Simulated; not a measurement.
# Angle-resolved view of monolayer PtTeSe, part 2 of 3

Wanted: the bands by layer, the work function or ionisation potential, and valence spectra of monolayer PtTeSe. Spin–orbit coupling is left out of the bands unless a step names it.

DFT, LDA, plane-wave PAW, default files, scalar-relativistic.

So far, work function, lower face (eV): step 3 (relaxing the atoms) 5.34.

### 4. Bands by layer

The main run: bands along the zone's path, the projected DOS and the planar potential.

input.yaml reads:

```yaml
crystal:
  lattice:
    - [3.907667407, 3.0e-10, 0.0]
    - [-1.9538337037, 3.3841392439, 0.0]
    - [0.0, 0.0, 17.6590051653]
  atoms:
    - { symbol: Te, position: [0.0, 0.0, 0.5718820911] }
    - { symbol: Pt, position: [0.3333333333, 0.6666666667, 0.4967598216] }
    - { symbol: Se, position: [0.6666666667, 0.3333333333, 0.4279482463] }
kpoints:
  mp_grid: { grid: [12, 12, 1] }
scf:
  occupations: { method: fermi_dirac, width: 0.05 }
  n_extra_bands: 8
hamiltonian:
  xc: lda
  pseudopotentials: { kind: paw }
output:
  forces: true
  write_potential: true
  volumetric_format: []
  efg: { contact_densities: true }
  dos:
    projected: true
    de: 0.05
    e_range: [-30, 12]
    method: { smearing: { sigma: 0.15, scheme: gaussian } }
  eigenstates:
    kpoints:
      - [0.33333333, 0.33333333, 0.0]
      - [0.31666667, 0.31666667, 0.0]
      - [0.3, 0.3, 0.0]
      - [0.28333333, 0.28333333, 0.0]
      - [0.26666667, 0.26666667, 0.0]
      - [0.25, 0.25, 0.0]
      # [... 40 more points ...]
      - [0.36666667, 0.26666667, 0.0]
      - [0.35, 0.3, 0.0]
    e_range: [-8.0, 4.0]
    unfold:
      supercell_matrix: [[1, 0, 0], [0, 1, 0], [0, 0, 1]]
      layers:
        axis: 3
        edges: [0.198199, 0.442682, 0.460651, 0.539349, 0.557318, 0.801801]
efield:
  axis: 3
  dipole_correction: true
```

On the command line:

```sh
dft run input.yaml --threads 2 --pin off --max-ram 4096MiB --backend cpu --events-out ev --progress --plain --runs-dir out
```

Numbers of over 12 decimals in the logs are rounded to 6 here.

The program printed:

```text
[...]
Crystal: 3 atoms, lattice volume = 233.524 Å³
Basis set: ecut = 420 eV, 4643 PW (Γ)
Bands: 33, of which v1, the nominal top of the filled ones, is band 25 counted from 1 (24 counted from 0)
Symmetry: 6 space group operations
[...]
k-points: 19 of 144 (time reversal used)
[...]
SCF iter   1: F=—  HF=-24456.238933 eV  |F-HF|=—  |Δ(HF+E_count)|=         —  Δρ=3.22e-3  dr2=2.44e-2  ethr=1.77e-3  p=0.055 e·Å  D=4.28e-2 V/Å  ΔV_dip=-0.76 eV  dr2_dipole=2.07e-3  V_vac-E_F(+/−)=4.67/5.43 eV  ⟨swp⟩=8.8  Hψ=3186  notcnv=0  defer=11
[...]
SCF iter   8: F=-24456.232557 eV  HF=-24456.232557 eV  |F-HF|=3.74e-9  |Δ(HF+E_count)|=   2.83e-7  Δρ=2.37e-6  dr2=1.48e-8  ethr=2.00e-10  p=0.055 e·Å  D=4.28e-2 V/Å  ΔV_dip=-0.76 eV  dr2_dipole=1.95e-11  V_vac-E_F(+/−)=4.58/5.34 eV  ⟨swp⟩=19.0  Hψ=4964  notcnv=0
SCF 1 converged in 8 iterations: F = -24456.232557 eV  dr2 = 1.48e-8
[...]
efield: sawtooth ramp at fractional position 0.9499 (kept from the solve that this one continues, or follows in the run), width 0.1000; the density the first Hamiltonian is built on has a dipole p = 0.055 e·Å; the dipole correction subtracts the counter field D = 4.28e-2 V/Å, which shifts the + side's vacuum level by -0.76 eV against the − side's; the planar-averaged density in the ramp window peaks in size at 3.0e-6 e/Å³
[...]
SCF converged after 8 iterations
Free energy (F): -24456.232557 eV
[...]
Internal energy: -24456.232545 eV  (E = F + TS)
E sigma→0 (E₀):  -24456.232551 eV
Entropy (-TS):   -0.000012 eV (-0.004 meV/atom)
Fermi energy:    0.206269 eV
Dipole field:    D = 0.042843 V/Å  (p = 0.055290 e·Å, saw-weighted, corrected)
Work function:   Φ+ = 4.5830 eV   Φ− = 5.3396 eV
[...]
--- Forces (eV/Å), atoms counted from 1 ---
  atom   1  Te    -0.00000000     0.00000000     0.08130349
  atom   2  Pt    -0.00000000     0.00000000    -0.02127904
  atom   3  Se    -0.00000000     0.00000000    -0.06002361
  max |Σ_I F_I| component: 8.35e-7 eV/Å
[...]
atom   1  Te V_zz =   -18.787187   η = 0.0000   by run symmetry: allowed
            electrostatic potential = -8637.305809 V   contact ρ = 1462967.621498 e/Å³
  atom   2  Pt V_zz =    +6.128929   η = 0.0000   by run symmetry: allowed
            electrostatic potential = -16100.972897 V   contact ρ = 12038625.937882 e/Å³
  atom   3  Se V_zz =   -10.662391   η = 0.0000   by run symmetry: allowed
            electrostatic potential = -4701.375066 V   contact ρ = 261636.646564 e/Å³
--- Band table (eV; the first three rows and the last of 19) ---
  k-point 0: bands = [... 21 lower, -1.8472, -0.8339, -0.4636, -0.4636, 2.4125, 2.4125, 3.5120, 4.5706, ... 4 higher]
  k-point 1: bands = [... 21 lower, -2.0392, -0.7754, -0.5479, -0.5025, 1.8763, 2.2901, 3.7916, 4.9010, ... 4 higher]
  k-point 2: bands = [... 21 lower, -2.4928, -0.9170, -0.6812, -0.3913, 0.9855, 2.0893, 4.3150, 4.8794, ... 4 higher]
  k-point 18: bands = [... 21 lower, -3.3285, -2.5117, -1.8085, -1.6368, 0.7898, 1.5072, 4.9249, 6.5806, ... 4 higher]
```

It took 37 s on 2 threads of AMD EPYC 7R43, shared host; peak memory 0.67 GiB.

Numbers from this step:

* free energy: -24456.2326 eV
* share of occupied states in no projected shell: 0.0103 of the occupied states in the window
* DOS at the Fermi level: 2.00e-4 states/eV/cell

A(k,E), total over k along the path and E. Zero: Fermi level.

Ten even steps from '_' (0.03 eV⁻¹) to '@' (3.33 eV⁻¹), each cell a mean:
```
____________________::--------..____..------::::--::________
______________________..::..____________....::::..__________
____________________..--==--....__________......____________
________________..--==++==++==--------------======::..______
----------::::--------..____::::........::--======++==------
--::::----++**++==::__________::::....----..______..--------
::::::::::........______________::----..______________..::::
__________....::::..............::::..______________________
______..::------++##%%%%%%%%%%%%**====::____________________
....::--::..::****++============****==----::________........
++==--..::++**--......::::::......::++++----------==++++++++
======++**==......::----------::......--++==----====----====
========::....::----....__....::----::::==**##%%++----======
--========----::......::::::::....::----==++##%%@@%%**++==--
++++==--::::::--++**************++==========------++++++++++
++**************==::..........::============++************++
..::::----====--::..............::--==----==============::..
++********####****++++======++++****####**++==========++**++
++======++++==++**####%%%%%%####**++++==::............::--++
------::..______........................----::....::--------
__________________________________________..::----::..______
____________________________________________________________
```
Columns: k along the path (Å⁻¹) from 0 to 2.54; rows upwards: E (eV) from -7.7 to 3.7.

A(k,E), top over k along the path and E. Zero: Fermi level.

Values in eV⁻¹, 12 rows by 16 columns, each cell a mean:
```
0.01 0.01 0.01 0.01 0.02 0.26 0.39 0.36 0.10 0.04 0.23 0.30 0.32 0.24 0.02 0.01
0.02 0.03 0.03 0.03 0.06 0.29 0.56 0.44 0.22 0.16 0.19 0.24 0.26 0.11 0.03 0.02
0.18 0.21 0.25 0.32 0.40 0.36 0.12 0.24 0.29 0.20 0.24 0.28 0.27 0.39 0.28 0.18
0.30 0.28 0.27 0.25 0.20 0.08 0.06 0.06 0.18 0.23 0.14 0.05 0.03 0.05 0.20 0.29
0.04 0.06 0.18 0.25 0.34 0.45 0.48 0.47 0.41 0.31 0.15 0.04 0.03 0.03 0.04 0.04
0.18 0.20 0.19 0.33 0.29 0.21 0.24 0.22 0.23 0.33 0.33 0.25 0.20 0.20 0.23 0.19
0.34 0.34 0.29 0.10 0.15 0.23 0.20 0.22 0.20 0.12 0.21 0.34 0.36 0.28 0.25 0.33
0.22 0.14 0.09 0.11 0.12 0.10 0.08 0.09 0.10 0.14 0.16 0.20 0.21 0.27 0.23 0.22
0.25 0.29 0.30 0.27 0.17 0.07 0.04 0.05 0.11 0.19 0.20 0.24 0.36 0.37 0.33 0.25
0.26 0.29 0.34 0.35 0.28 0.25 0.23 0.24 0.26 0.31 0.33 0.26 0.17 0.18 0.25 0.26
0.27 0.24 0.17 0.10 0.11 0.12 0.12 0.12 0.12 0.12 0.17 0.18 0.12 0.15 0.21 0.27
0.03 0.03 0.02 0.02 0.01 0.01 0.01 0.01 0.01 0.02 0.02 0.06 0.12 0.10 0.05 0.03
```
Columns: k along the path (Å⁻¹) from 0 to 2.54; rows upwards: E (eV) from -7.7 to 3.7.

A(k,E), middle over k along the path and E. Zero: Fermi level.

Ten even steps from '0' (0.01 eV⁻¹) to '9' (2.26 eV⁻¹), each cell a mean:
```
000000000000000000011111110000
000000000000000000000000000000
000000000001210000000000000000
000000000122222111111122210000
222221111110001100001222232222
111112322100000110122100001211
111110000000000012200000000011
000000011000000011000000000000
000011112332223332100000000000
011210133211111233211100000000
432113420001110001332111123444
333443100111111100123321232233
122221122100000122223456422221
334444321112222111234589986433
543222224677777654444432344455
555544553211111233333333444555
112233321111011112322333333311
344455555444334455555433333343
332334445677877665432100001123
111100001111111110012211111221
000000000000000000000011111000
000000000000000000000000000000
```
Columns: k along the path (Å⁻¹) from 0 to 2.54; rows upwards: E (eV) from -7.7 to 3.7.

A(k,E), bottom over k along the path and E. Zero: Fermi level.

Values in eV⁻¹, 12 rows by 16 columns, each cell a mean:
```
0.01 0.01 0.01 0.01 0.01 0.12 0.23 0.19 0.04 0.03 0.18 0.20 0.19 0.16 0.01 0.01
0.03 0.03 0.03 0.02 0.05 0.18 0.33 0.26 0.14 0.12 0.14 0.19 0.20 0.10 0.04 0.03
0.29 0.25 0.24 0.25 0.29 0.24 0.08 0.16 0.20 0.15 0.20 0.23 0.23 0.32 0.31 0.29
0.16 0.18 0.20 0.22 0.18 0.08 0.08 0.08 0.15 0.21 0.13 0.04 0.03 0.04 0.12 0.16
0.04 0.07 0.22 0.32 0.48 0.70 0.77 0.75 0.61 0.39 0.17 0.05 0.03 0.03 0.04 0.04
0.22 0.24 0.20 0.34 0.30 0.24 0.30 0.27 0.25 0.37 0.40 0.32 0.28 0.31 0.31 0.23
0.40 0.37 0.30 0.11 0.15 0.19 0.13 0.16 0.19 0.12 0.21 0.35 0.37 0.24 0.24 0.38
0.18 0.15 0.11 0.13 0.13 0.10 0.09 0.09 0.11 0.15 0.18 0.21 0.21 0.30 0.24 0.19
0.24 0.29 0.32 0.30 0.18 0.07 0.05 0.05 0.12 0.23 0.26 0.31 0.40 0.39 0.33 0.24
0.32 0.32 0.35 0.35 0.31 0.27 0.24 0.25 0.29 0.31 0.29 0.23 0.16 0.18 0.27 0.32
0.20 0.18 0.13 0.09 0.11 0.13 0.15 0.14 0.12 0.11 0.14 0.15 0.10 0.12 0.17 0.20
0.03 0.02 0.02 0.01 0.01 0.01 0.02 0.02 0.01 0.01 0.02 0.05 0.10 0.08 0.04 0.03
```
Columns: k along the path (Å⁻¹) from 0 to 2.54; rows upwards: E (eV) from -7.7 to 3.7.

Peaks of A(k,E) at the labelled points: for each region the eleven nearest the zero at most, each over 6 % of that point's highest, and the highest may be left out; weight and spread sum the levels within three half widths or 0.3 eV, so near peaks share levels. Peaks of the spectral function, the first 40 of 95 rows:

```tsv
point	weight on	E (eV)	A (1/eV)	weight near the peak	rms spread of levels (eV)
K	total	-6.2	1.989	2	0.237
K	total	-5.72	2.397	3	0.322
K	total	-5.46	2.314	2	0.154
K	total	-4.14	3.477	2	0.003
K	total	-3.54	2.09	2	0.303
K	total	-2.72	1.971	1	0
K	total	-1.94	2.864	2	0.086
K	total	0.58	1.745	1	0
K	total	1.3	1.734	1	0
K	top	-6.2	0.46	0.546	0.235
K	top	-5.74	0.577	0.569	0.251
K	top	-4.14	0.484	0.274	0.002
K	top	-3.54	0.31	0.168	0.217
K	top	-2.72	0.48	0.262	0
K	top	-2	0.502	0.312	0.068
K	top	0.58	0.616	0.372	0
K	top	1.3	0.29	0.153	0
K	middle	-6.18	0.773	0.837	0.235
K	middle	-5.72	1.108	1.287	0.311
K	middle	-5.46	1.064	0.923	0.154
K	middle	-4.14	2.342	1.376	0.003
K	middle	-3.54	1.263	1.319	0.302
K	middle	-2.7	0.481	0.159	0
K	middle	-1.92	1.659	1.191	0.086
K	middle	0.58	0.656	0.369	0
K	middle	1.3	0.716	0.414	0
K	bottom	-6.2	0.368	0.235	0.168
K	bottom	-5.44	0.582	0.368	0.09
K	bottom	-4.14	0.44	0.25	0.002
K	bottom	-3.54	0.18	0.275	0.241
K	bottom	-2.72	0.716	0.421	0
K	bottom	-1.86	0.485	0.304	0.072
K	bottom	0.6	0.294	0.155	0
K	bottom	1.3	0.564	0.34	0
Γ	total	-5.88	3.685	3	0.151
Γ	total	-3.72	3.276	2	0
Γ	total	-2.06	1.782	1	0
Γ	total	-0.68	3.623	3	0.175
Γ	total	2.2	3.262	2	0
Γ	total	3.3	1.712	1	0
```

The DOS has structure finer than the step of the table below, so its rows give means over 1 eV, whole bins alone (the curve runs from -16.2 to 6.12 eV). Peaks (eV: height): total -11.9: 5.56, -5.5: 5.63, -4.3: 5.66, 1.4: 4.15; Pt 5d -5.5: 3.25, -4.2: 3.26, -3.3: 3.48, -2.2: 1.30; Se 4p -4.3: 1.20, -1.7: 1.25, -0.7: 1.30, 1.4: 1.32; Te 5p -5.5: 1.04, -2.2: 1.18, 0.7: 1.06, 1.4: 1.51; Te 5s -11.9: 4.14.

* holds the states left over by the projection beside any projected weight of its own. The DOS by E, zero at the Fermi level; means over each step; 7 of 9 lines; values in states/eV/cell:

```tsv
E (eV)	total	Pt 5d	Se 4p	Te 5p	Te 5s	Pt 6s	Se 4s
-15	0.00330	2.9e-5	4.7e-5	7.4e-5	5.2e-4	9.8e-4	0.00164
-14	0.807	0.0140	0.0142	0.0213	0.0952	0.161	0.499
-13	1.19	0.0701	0.0131	0.0204	0.0285	0.0533	1.000
-12	1.98	0.176	0.0212	0.0199	1.48	0.0568	0.217
-11	0.0176	0.00191	2.0e-4	1.7e-4	0.0149	2.3e-4	1.3e-4
-10	0	0	0	0	0	0	0
-9	0	0	0	0	0	0	0
-8	0	0	0	0	0	0	0
-7	0.402	0.0863	0.0895	0.130	0.00618	0.0790	0.00607
-6	2.85	1.37	0.556	0.672	0.0345	0.164	0.0273
-5	3.07	1.51	0.643	0.655	0.0681	0.112	0.0516
-4	3.73	2.45	0.626	0.468	0.0517	0.0422	0.0468
-3	2.82	1.88	0.348	0.351	0.0524	0.121	0.0306
-2	2.71	0.881	0.863	0.845	0.0260	0.0190	0.0168
-1	2.25	0.372	1.03	0.789	0.00727	0.00154	0.00475
0	0.290	0.0442	0.130	0.102	0.00282	4.2e-4	0.00295
1	2.61	0.678	0.809	0.932	0.0446	0.00719	0.0367
2	1.26	0.312	0.381	0.516	0.0102	0.00125	0.00396
3	0.266	0.00774	0.0331	0.0333	0.00417	0.0923	0.00322
4	1.34	0.0211	0.135	0.138	0.0171	0.354	0.0132
5	2.46	0.0176	0.105	0.109	0.0207	0.299	0.0142
```

Sums over each group's atoms; a table of it gives point samples, which can step over narrow peaks. DOS of the group against E, zero at the Fermi level; values in states/eV:

```tsv
E (eV)	layer 2: Pt 5d	layer 3: Se 4p	layer 1: Te 5p	layer 1: Te 5s	layer 2: Pt 6s	layer 3: Se 4s	layer 1: Te 4d
-15	0	0	0	0	0	0	0
-14	0.0102	0.0154	0.0233	0.117	0.201	0.494	5.4e-5
-13	0.0779	0.0102	0.0164	0.0106	0.0268	0.991	7.5e-5
-12	0.306	0.0375	0.0364	2.65	0.114	0.515	7.2e-5
-11	0	0	0	0	0	0	0
-10	0	0	0	0	0	0	0
-9	0	0	0	0	0	0	0
-8	0	0	0	0	0	0	0
-7	0.0351	0.0356	0.0518	0.00213	0.0312	0.00228	5.4e-5
-6	1.26	0.485	0.638	0.0400	0.131	0.0325	0.00100
-5	0.989	0.527	0.571	0.0740	0.135	0.0538	7.4e-4
-4	2.98	0.683	0.409	0.0513	0.0327	0.0629	0.00112
-3	1.86	0.375	0.380	0.0707	0.159	0.0405	5.5e-4
-2	0.942	0.846	0.906	0.0278	0.0156	0.0157	2.2e-4
-1	0.357	1.00	0.826	0.00911	0.00122	0.00405	9.2e-5
0	3.9e-4	0.00141	0.00105	3.5e-5	4.9e-6	2.8e-5	2.3e-7
1	0.551	0.647	0.768	0.0310	0.00663	0.0332	4.4e-4
2	0.259	0.313	0.465	0.00127	1.6e-4	4.2e-4	2.1e-4
3	0.00191	0.00737	0.00723	8.5e-4	0.0208	6.5e-4	1.9e-5
4	0.0220	0.150	0.155	0.0196	0.388	0.0153	2.6e-4
5	0.0128	0.0693	0.0634	0.0185	0.213	0.0138	9.0e-5
6	0.0133	0.0440	0.0397	0.00915	0.120	0.00629	5.8e-5
```

This run's widths, added to any smearing of the DOS itself: Gaussian 0.45 eV, Lorentzian 0.05 eV plus 0.08 an eV of depth. Table of intensity by binding energy, zero at the Fermi level; values in % of the maximum within 13 eV:

```tsv
binding energy (eV)	40.8 eV	1486.7 eV	9251.7 eV
-1	0.994	1.19	1.28
0	2.22	3.33	3.44
1	21.9	35.8	36.3
2	44.0	54.5	55.8
3	77.3	76.8	78.1
4	98.5	97.4	97.0
5	63.4	68.6	71.3
6	51.5	56.3	58.9
7	9.33	11.6	13.4
8	2.70	3.43	4.28
9	1.54	2.38	3.59
10	1.32	2.87	5.34
11	2.42	7.57	16.2
12	5.74	20.9	46.2
13	3.35	15.7	33.2
14	1.85	10.7	23.2
15	0.695	3.33	7.11
16	0.385	1.41	2.89
```

Maxima picked by a test of local sharpness, so broad peaks and shoulders can be missing; peaks within 0.45 eV of a curve's cut are left out. Valence peaks, by row:

```tsv
photon energy (eV)	binding energy (eV)	height (% of the maximum within 13 eV)	main shell	its share (%)
40.8	11.85	5.91	Pt 5d	80.62
40.8	5.45	81.45	Pt 5d	95.81
40.8	4.1	100	Pt 5d	97.46
40.8	3.3	92.7	Pt 5d	98.48
40.8	2.2	46.09	Pt 5d	92.21
1487	13.25	16.5	Se 4s	67.44
1487	11.9	21.22	Te 5s	59.28
1487	5.45	86.85	Pt 5d	78.78
1487	4.15	100	Pt 5d	84.95
1487	3.3	88.26	Pt 5d	90.69
1487	2.15	55.59	Pt 5d	66.64
9252	13.25	34.89	Se 4s	70.76
9252	11.9	47.04	Te 5s	70.75
9252	5.45	88.87	Pt 5d	73.64
9252	4.15	100	Pt 5d	81.25
9252	3.25	88.26	Pt 5d	86.15
9252	2.15	57.29	Pt 5d	61.84
```

From the Fermi level. Table of planar mean, electrostatic potential by z:

z (Å), planar mean, electrostatic potential (eV) and a bar from the least value:
```
      0.0        5.0 #############################
      0.5        5.2 ##############################
      1.0        5.3 ##############################
      1.5        5.3 ##############################
      2.0        5.3 ##############################
      2.5        5.3 ##############################
      3.0        5.3 ##############################
      3.5        5.3 ##############################
      4.0        5.3 ##############################
      4.5        5.3 ##############################
      5.0        5.3 ##############################
      5.5        5.2 ##############################
      6.0        4.9 #############################
      6.5        3.5 ###########################
      7.0       -0.8 ###################
      7.5       -2.8 ################
      8.0       -6.3 ##########
      8.5      -11.2 #
      9.0      -11.7 
      9.5       -7.5 ########
     10.0       -0.4 ####################
     10.5       -1.8 ##################
     11.0       -0.1 ####################
     11.5        3.4 ###########################
     12.0        4.3 ############################
     12.5        4.5 #############################
     13.0        4.6 #############################
     13.5        4.6 #############################
     14.0        4.6 #############################
     14.5        4.6 #############################
     15.0        4.6 #############################
     15.5        4.6 #############################
     16.0        4.6 #############################
     16.5        4.6 #############################
     17.0        4.7 #############################
     17.5        4.9 #############################
```

Shapes are the site's partial DOS without matrix elements, which overweights lines from ligand s bands. Intensity against emission energy less the core level's binding energy, zero at the Fermi level; read off at these points; values in % of the unpolarised maximum:

```tsv
emission energy less the core level's binding energy (eV)	Pt L-beta5	Se K-beta valence	Se K-beta valence, E along x	Se K-beta valence, E along y	Se K-beta valence, E along z	Se L3-N1
-16.0	7.86	2.65	2.53	2.53	2.88	17.7
-15.0	9.55	3.38	3.15	3.15	3.84	38.8
-14.0	11.7	4.34	3.99	3.99	5.05	82.4
-13.0	14.2	5.32	4.99	4.99	5.97	95.2
-12.0	17.1	6.32	6.21	6.21	6.55	57.0
-11.0	20.7	7.58	7.76	7.76	7.22	27.5
-10.0	25.9	9.81	10.3	10.3	8.74	13.5
-9.0	33.7	14.2	15.3	15.3	12.0	8.15
-8.0	45.4	23.1	25.4	25.4	18.5	6.04
-7.0	61.6	40.7	45.3	45.3	31.5	6.26
-6.0	79.9	65.3	71.7	71.7	52.5	8.57
-5.0	94.5	81.1	85.2	85.2	72.9	10.3
-4.0	100.0	83.2	85.2	85.2	79.3	9.35
-3.0	93.9	86.7	87.6	87.6	85.0	7.38
-2.0	79.0	98.5	92.2	92.2	111	5.14
-1.7	73.7	99.9	91.0	91.0	118	4.35
-1.0	61.2	92.6	79.5	79.5	119	2.86
0.0	45.0	58.4	47.7	47.7	79.8	1.60
1.0	32.6	29.8	24.8	24.8	39.7	1.08
```

Window up to 6.1 eV. Shell moments, by row:

```tsv
element	shell	occupied states an atom	centre of occupied part (eV)	rms width of occupied part (eV)	centre up to the window's top (eV)	rms width up to the window's top (eV)
Te	5s	1.868	-10.98	2.744	-10.23	4.121
Te	5p	4.031	-3.588	2.259	-1.915	3.209
Pt	6s	0.8109	-7.824	4.157	-1.558	6.797
Pt	6p*	0.2612	-3.525	2.495	4.638	2.235
Pt	5d	8.822	-4.252	1.942	-3.634	2.561
Se	4s	1.902	-12.38	2.734	-11.79	3.985
Se	4p	4.295	-3.29	2.162	-1.929	3.02
```

(Continued in part 3 of 3.)

[Logs are printed without paths, hosts, clocks, repeated set-up lines and the standing remarks that a program may print on its own settings, such as how far it seeks lower states.]

[Hosts, paths, dates, database ids (printed as entryN), source tags and the programs' standing remarks are cut or masked in the printed files.]

[Maps of the electrostatic potential energy from the program leave out the sawtooth potential of an applied field or a dipole correction, so their vacuum need not be flat; work functions include it.]
